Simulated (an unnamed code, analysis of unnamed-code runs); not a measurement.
# MgH2 (Pbcn), nudged elastic band: V_H hop (2.6 Å) (q = +1), part 3 of 4

Wanted: path and barrier of a jump of H in MgH2 (Pbcn) at charge +1. The case: V_H hop (2.6 Å), in a cell of 48 host atoms with 1 H taken out.

unnamed code; plane-wave PAW DFT, r2SCAN; nudged elastic band between two relaxed defect structures at fixed charge in a uniform background.

So far, barrier forward (eV): step 4 (nudged elastic band, charge +1) 0.395.

### Step 5. Single point at the start point, r2SCAN, denser k-mesh

Three single points on a mesh of more k-points (start, top, end) test the sampling. The start is shown; top and end are run alike.

This step: plane-wave PAW DFT, r2SCAN; single point of a defect supercell on a structure of the r2SCAN path.

The input, qp1.start.mesh/input.yaml:

```yaml
crystal:
  lattice:
    - [-4.47819636, 5.4013991, 4.90197395]
    - [4.47819636, -5.4013991, 4.90197395]
    - [4.47819636, 5.4013991, -4.90197395]
  atoms:
    - { symbol: Mg, position: [0.29176834, 0.12668508, 0.6654149] }
    - { symbol: Mg, position: [0.29112843, 0.62821677, 0.17912591] }
[... 3 atom lines left out ...]
    - { symbol: Mg, position: [0.4677635, 0.62686625, 0.86647861] }
[... 2 atom lines left out ...]
    - { symbol: Mg, position: [0.17602033, 0.33427774, 0.29050556] }
    - { symbol: Mg, position: [0.2096856, 0.87605466, 0.83338001] }
[... 2 atom lines left out ...]
    - { symbol: Mg, position: [0.04597497, 0.38005023, 0.66402072] }
[... 2 atom lines left out ...]
    - { symbol: Mg, position: [0.55901977, 0.91713784, 0.68424449] }
[... 1 atom line left out ...]
    - { symbol: H, position: [0.15808207, 0.56757569, 0.32229933] }
[... 1 atom line left out ...]
    - { symbol: H, position: [0.6468583, 0.57143046, 0.79938357] }
[... 3 atom lines left out ...]
    - { symbol: H, position: [0.58439921, 0.88763395, 0.90165964] }
    - { symbol: H, position: [0.27123589, 0.35074952, 0.68535817] }
[... 7 atom lines left out ...]
    - { symbol: H, position: [0.01092684, 0.31330144, 0.40857249] }
[... 4 atom lines left out ...]
    - { symbol: H, position: [0.24726507, 0.65415569, 0.79623671] }
[... 6 atom lines left out ...]
    - { symbol: H, position: [0.34572922, 0.92704774, 0.68930665] }
[... 1 atom line left out ...]
    - { symbol: H, position: [0.83282462, 0.91326807, 0.17795388] }
total_charge: 1
basis:
  ecutwfc: 500
  xc_grid: 2
hamiltonian:
  xc: r2scan
kpoints:
  mp_grid: { grid: [2, 2, 2], shift: [0.5, 0.5, 0.5] }
scf:
  occupations: { method: fixed }
  max_iter: 80
output:
  forces: true
  eigenvalues: true
checkpoint:
  write: "../qp1.start.mesh.run"
  compress: false
  write_wavefunctions: false
  write_every: 100000
```

Command:

```console
dft run input.yaml --threads 4 --pin off --max-ram 7536MiB --backend cpu --events-out ev --progress --plain --runs-dir out
```

Numbers of over 12 decimals in the logs are rounded to 6 here.

What it wrote:

```text
[...]
Crystal: 47 atoms, lattice volume = 474.286 Å³
Basis set: ecut = 500 eV, 12067 PW (Γ), exchange–correlation on 128×128×128 points (8 copies of the dense FFT grid, shifted against one another)
Bands: 142, of which v1, the nominal top of the filled ones, is band 95 counted from 1 (94 counted from 0)
Symmetry: 1 space group operations
[...]
k-points: 4 of 8 (time reversal used)
[...]
SCF iter   1: F=—  HF=-31332.812161 eV  |F-HF|=—  |Δ(HF+E_count)|=         —  Δρ=1.77e-2  dr2=7.64e-1  dr2_τ=6.18e-2  ethr=1.77e-3  ⟨swp⟩=5.0  Hψ=1789  notcnv=0  defer=179
[...]
SCF iter   7: F=-31332.824212 eV  HF=-31332.824212 eV  |F-HF|=7.49e-9  |Δ(HF+E_count)|=   1.54e-7  Δρ=2.23e-6  dr2=2.02e-8  dr2_τ=3.98e-10  ethr=5.26e-11  ⟨swp⟩=11.2  Hψ=2057  notcnv=0
SCF 1 converged in 7 iterations: F = -31332.824212 eV  dr2 = 2.02e-8
[...]
SCF converged after 7 iterations
Free energy (F): -31332.824212 eV
[...]
Internal energy: -31332.824212 eV  (E = F + TS)
E sigma→0 (E₀):  -31332.824212 eV
Fermi energy:    1.846950 eV
[...]
--- Forces (eV/Å), atoms counted from 1 ---
  atom   1  Mg    -0.00891506    -0.02150078    -0.00124768
  atom   2  Mg     0.01514161    -0.03551612    -0.00477916
  [... 3 atoms left out ...]
  atom   6  Mg     0.01381260     0.01883111     0.00359621
  [... 2 atoms left out ...]
  atom   9  Mg    -0.02457357     0.03185340    -0.01477101
  atom  10  Mg    -0.00324356     0.02728862    -0.02073122
  [... 2 atoms left out ...]
  atom  13  Mg     0.02576708    -0.02490699    -0.00195795
  [... 2 atoms left out ...]
  atom  16  Mg     0.00886196    -0.01150211    -0.00907827
  [... 7 atoms left out ...]
  atom  24  H     -0.02446787    -0.00427338     0.01043724
  atom  25  H     -0.00639171     0.01267405     0.02892096
  [... 7 atoms left out ...]
  atom  33  H      0.00691357     0.02597719     0.00639340
  [... 4 atoms left out ...]
  atom  38  H      0.01423831    -0.03779452    -0.02405141
  [... 6 atoms left out ...]
  atom  45  H     -0.00308579     0.02906588     0.00302010
  [... 2 atoms left out ...]
  max |Σ_I F_I| component: 8.18e-4 eV/Å
--- Band table (eV) ---
[...]
[... further k-points left out ...]
```

The job ended after 16 s (4 threads of Arm Neoverse V1, shared host; peak memory 1.9 GiB).

Read from the output:

- free energy: -31332.8242 eV

### Step 6. Barrier from single points, r2SCAN, denser k-mesh

Analysis of the runs above: barrier from r2SCAN single points on the r2SCAN path.

It gives:

```
barrier forward  : 0.4273 eV
barrier backward : 0.4274 eV
end less start   : -9.98e-5 eV
```

This gives 0.427 eV against the band's 0.395 eV (backward 0.427 against 0.395 eV), so the sampling was enough for this path.

### Step 7. Single point at the top of the path, r2SCAN

A single point at the top of the band gives the levels near the gap and the populations there.

This step: plane-wave PAW DFT, r2SCAN; single point of a defect supercell on a structure of the r2SCAN path.

The input, qp1.top.probe/input.yaml:

```yaml
crystal:
  lattice:
    - [-4.47819636, 5.4013991, 4.90197395]
    - [4.47819636, -5.4013991, 4.90197395]
    - [4.47819636, 5.4013991, -4.90197395]
  atoms:
    - { symbol: Mg, position: [0.29461335, 0.13017394, 0.66364093] }
    - { symbol: Mg, position: [0.28749323, 0.62569456, 0.17618265] }
[... 3 atom lines left out ...]
    - { symbol: Mg, position: [0.4792845, 0.62502513, 0.85488399] }
[... 2 atom lines left out ...]
    - { symbol: Mg, position: [0.18731346, 0.35983462, 0.3210737] }
    - { symbol: Mg, position: [0.2109326, 0.89046618, 0.82826369] }
[... 2 atom lines left out ...]
    - { symbol: Mg, position: [0.03844948, 0.35437498, 0.65080878] }
[... 2 atom lines left out ...]
    - { symbol: Mg, position: [0.54599674, 0.8960175, 0.68508526] }
[... 1 atom line left out ...]
    - { symbol: H, position: [0.15435285, 0.57301057, 0.31993659] }
[... 5 atom lines left out ...]
    - { symbol: H, position: [0.59650698, 0.90151614, 0.91978116] }
    - { symbol: H, position: [0.26763267, 0.34890116, 0.69533962] }
[... 6 atom lines left out ...]
    - { symbol: H, position: [0.996432, 0.67736318, 0.58219556] }
    - { symbol: H, position: [0.00176221, 0.30361824, 0.40720859] }
[... 4 atom lines left out ...]
    - { symbol: H, position: [0.29765503, 0.62457637, 0.67377422] }
[... 6 atom lines left out ...]
    - { symbol: H, position: [0.35320967, 0.94702235, 0.69894792] }
[... 1 atom line left out ...]
    - { symbol: H, position: [0.83213174, 0.90959792, 0.17787002] }
total_charge: 1
basis:
  ecutwfc: 500
  xc_grid: 2
hamiltonian:
  xc: r2scan
kpoints:
  mp_grid: { grid: [1, 1, 1] }
scf:
  occupations: { method: fixed }
  max_iter: 80
output:
  forces: true
  eigenvalues: true
  eigenstates: { localisation: true }
  populations: true
  write_density: true
  write_potential: true
  volumetric_format: npy
  elf: true
checkpoint:
  write: "../qp1.top.probe.run"
  compress: false
  write_wavefunctions: false
  write_every: 100000
```

What it wrote:

```text
[...]
Crystal: 47 atoms, lattice volume = 474.286 Å³
Basis set: ecut = 500 eV, 12067 PW (Γ), exchange–correlation on 128×128×128 points (8 copies of the dense FFT grid, shifted against one another)
Bands: 142, of which v1, the nominal top of the filled ones, is band 95 counted from 1 (94 counted from 0)
Symmetry: 1 space group operations
[...]
k-points: 1
[...]
SCF iter   1: F=—  HF=-31330.535050 eV  |F-HF|=—  |Δ(HF+E_count)|=         —  Δρ=1.84e-2  dr2=8.38e-1  dr2_τ=7.13e-2  ethr=1.77e-3  ⟨swp⟩=5.0  Hψ=453  notcnv=0  defer=44
[...]
SCF iter   7: F=-31330.716721 eV  HF=-31330.716721 eV  |F-HF|=5.70e-9  |Δ(HF+E_count)|=   1.11e-7  Δρ=1.70e-6  dr2=1.12e-8  dr2_τ=2.33e-10  ethr=5.26e-11  ⟨swp⟩=20.0  Hψ=1316  notcnv=0
SCF 1 converged in 7 iterations: F = -31330.716721 eV  dr2 = 1.12e-8
[...]
SCF converged after 7 iterations
Free energy (F): -31330.716721 eV
[...]
[... 7 atoms left out ...]
  atom  24  H     -0.00484462    -0.00614192    -0.00794449
  atom  25  H     -0.00410956     0.01003846    -0.00444880
  [... 7 atoms left out ...]
  atom  33  H     -0.00268910    -0.00373058     0.00112866
  [... 4 atoms left out ...]
  atom  38  H      0.01049381    -0.02713826     0.01122646
  [... 6 atoms left out ...]
  atom  45  H     -0.00469600     0.00626191    -0.00758708
[...]
max |Σ_I F_I| component: 9.27e-4 eV/Å
--- Band table (eV) ---
[...]
--- Löwdin populations: 47 sites ---
  site symbol       q [e]
     0     Mg      8.5343
     1     Mg      8.5260
[...]
5     Mg      8.5443
[...]
8     Mg      8.5286
     9     Mg      8.5287
[...]
12     Mg      8.5319
[...]
15     Mg      8.5323
[...]
23      H      1.6951
    24      H      1.6954
  [... 7 atoms left out ...]
    32      H      1.7005
  [... 4 atoms left out ...]
    37      H      1.6462
  [... 6 atoms left out ...]
    44      H      1.7003
  [... 2 atoms left out ...]
  spilling = 0.004781 (of n_electrons = 190.000000)
[key lines of the parts left out:]
Fermi energy:    2.007189 eV
```

Run time: 5.7 s. Hardware: 4 threads; peak memory 0.71 GiB.

Numbers from this step:

- free energy: -31330.7167 eV

From eigenstates.tsv, first k-point; energies on the run's zero. The participation number counts the atoms that a state is spread over, of 47; bands count from 0.

```
spin  band  energy (eV)  occupation  participation  largest share on  share
both    89        1.432        2.00           18.0               H37   0.09
both    90        1.558        2.00           17.3               H29   0.10
both    91        1.639        2.00           24.4               H47   0.07
both    92        1.678        2.00           16.6               H40   0.12
both    93        1.935        2.00           12.5               H38   0.20
both    94        2.007        2.00           23.1               H21   0.07
both    95        6.408        0.00           14.0               H38   0.20
both    96        6.415        0.00           42.0              Mg10   0.05
both    97        6.787        0.00           37.2               Mg6   0.05
both    98        6.926        0.00           44.2               H41   0.03
both    99        6.970        0.00           43.2               H30   0.04
```

Under r2SCAN at the zone centre alone, the highest filled state is spread over 23 of 47 atoms, and the lowest empty one, 4.40 eV above it, is spread over 14 of 47 atoms.

Valence electrons by atom (Löwdin), nearest atoms first, with the excess over far atoms of the same element, which can also hold differences between inequivalent host sites (the log counts sites from 0):

```
atom  distance from the centre (Å)  electrons  excess
 H38                          0.24      1.646  -0.057
 Mg6                          1.72      8.544   0.015
 H25                          2.25      1.695  -0.008
 H24                          2.25      1.695  -0.008
Mg16                          2.51      8.532   0.003
Mg13                          2.51      8.532   0.003
 Mg9                          2.62      8.529  -0.001
Mg10                          2.62      8.529   0.000
```

Valence density in the ac plane at fractional y = 0.625, through the centre, with atoms of Mg and H within 0.45 Å of it. It is the smooth field of the valence electrons, not physical close to the nuclei.

Ten steps, logarithmic in the rise over the least value, from '0' (0 e/Å³) to '9' (24 e/Å³), each cell a mean:
```
000000000011100000000000
000000000024520000000000
000000000069851111100000
000000000179941222100000
000000000157511222100000
000000111111100111111000
000001232100000001476200
000001343100000003898300
100001232100000003897211
210000111000000001452112
210000000000000000000123
100000000000000000000112
100000000000000000000011
100011000000000000000012
511122100000000001110157
721232100000000012211599
511221100000000123311589
100111232000000123210254
000002786100000011100011
000005997100000000000111
100004874111100000001232
100001331122100000001332
000000000122100000001221
000000000122100000000110
```
Columns run along a (8.6 Å), rows up along c (8.6 Å). Atoms in or near the plane, at fractional coordinates: Mg at (0.29, 0.18), Mg at (0.80, 0.66), Mg at (0.48, 0.85), Mg at (0.95, 0.33), H at (0.15, 0.32), H at (0.66, 0.80), H at (0.48, 0.09), H at (0.00, 0.58), H at (0.30, 0.67), H at (0.74, 0.32), H at (0.91, 0.08).

ELF in the ac plane at fractional y = 0.625, through the centre, with atoms of Mg and H within 0.45 Å of it. It is the smooth field of the valence electrons, not physical close to the nuclei.

Ten even steps from '_' (0.13 × 1e-1) to '@' (9.98 × 1e-1), each cell a mean:
```
______________..++##++--..____..::::..__::====::
________________......::::..__++%%%%++..________
____________________------::..%%@@@@%%--________
__________....::__..--::--::--@@@@@@@@==________
________..==####--__------__**@@@@@@##..________
________==%%@@@@%%--______..##@@@@**..__________
______..++@@@@@@@@%%--____..++**==..::----..____
==--....**@@@@@@@@@@##::____....__..--::--..__--
@@##--__==@@@@@@@@@@**..__________..------..==%%
@@@@==__::##@@@@@@%%==______________::--..--@@@@
@@@@==____::==++++--..__________________..%%@@@@
@@##::________....______________________--%%@@@@
++::__::====::..________________________::++##**
____::##@@@@##--________________..----::______..
--__++@@@@@@@@==______________--##@@@@**..__----
--..**@@@@@@%%--____________::%%@@@@@@%%..::--::
--..##@@@@%%==______________==@@@@@@@@%%..::----
__..++%%%%::......__________==@@@@@@@@##__..::::
..__::--....------__________::%%@@@@%%--____....
##::______--::::--__..==--..__--++++::__--##%%@@
@@--______::----::..##@@%%++..________::%%@@@@@@
@@--________......**@@@@@@%%::________++@@@@@@@@
##..____________==@@@@@@@@%%::________**@@@@@@@@
--____________..**@@@@@@%%++__________--%%@@@@%%
```
Columns run along a (8.6 Å), rows up along c (8.6 Å). Atoms in or near the plane, at fractional coordinates: Mg at (0.29, 0.18), Mg at (0.80, 0.66), Mg at (0.48, 0.85), Mg at (0.95, 0.33), H at (0.15, 0.32), H at (0.66, 0.80), H at (0.48, 0.09), H at (0.00, 0.58), H at (0.30, 0.67), H at (0.74, 0.32), H at (0.91, 0.08).

Electrostatic potential energy in the ac plane at fractional y = 0.625, through the centre, with atoms of Mg and H within 0.45 Å of it. With pseudopotentials it is smooth inside the atoms' cores, unlike the true potential.

Ten even steps from '0' (-56 eV) to '9' (8 eV), each cell a mean:
```
999999999988889999999999
999999999874468999999999
999999999730048999999999
999999998710048988999999
999999999731379989999999
999999999877789999877899
999999868998999998413689
999999627999999986100589
999999768999999985002799
999999999999999987446898
899999999999999998888997
999999999999999999999998
999999999999999999999998
789999999999999999999887
479989999999999999999731
178878999999999997898400
389989888999999984798400
789998756899999987898644
999986203799999999999888
999983002799999999999999
999984115899999999999878
999987568988999999999748
999998889987999999999889
999999999999999999999999
```
Columns run along a (8.6 Å; values clipped at the 3rd and 97th percentile), rows up along c (8.6 Å). Atoms in or near the plane, at fractional coordinates: Mg at (0.29, 0.18), Mg at (0.80, 0.66), Mg at (0.48, 0.85), Mg at (0.95, 0.33), H at (0.15, 0.32), H at (0.66, 0.80), H at (0.48, 0.09), H at (0.00, 0.58), H at (0.30, 0.67), H at (0.74, 0.32), H at (0.91, 0.08).

The distance between the highest filled and the lowest empty level goes from 4.19 eV at the start to 4.40 eV at the top.

[end of part 3 of 4]

[Logs are printed without paths, hosts, clocks, repeated set-up lines and the standing remarks that a program may print on its own settings, such as how far it seeks lower states.]

[Hosts, paths, dates, database ids (printed as entryN), source tags and the programs' standing remarks are cut or masked in the printed files.]
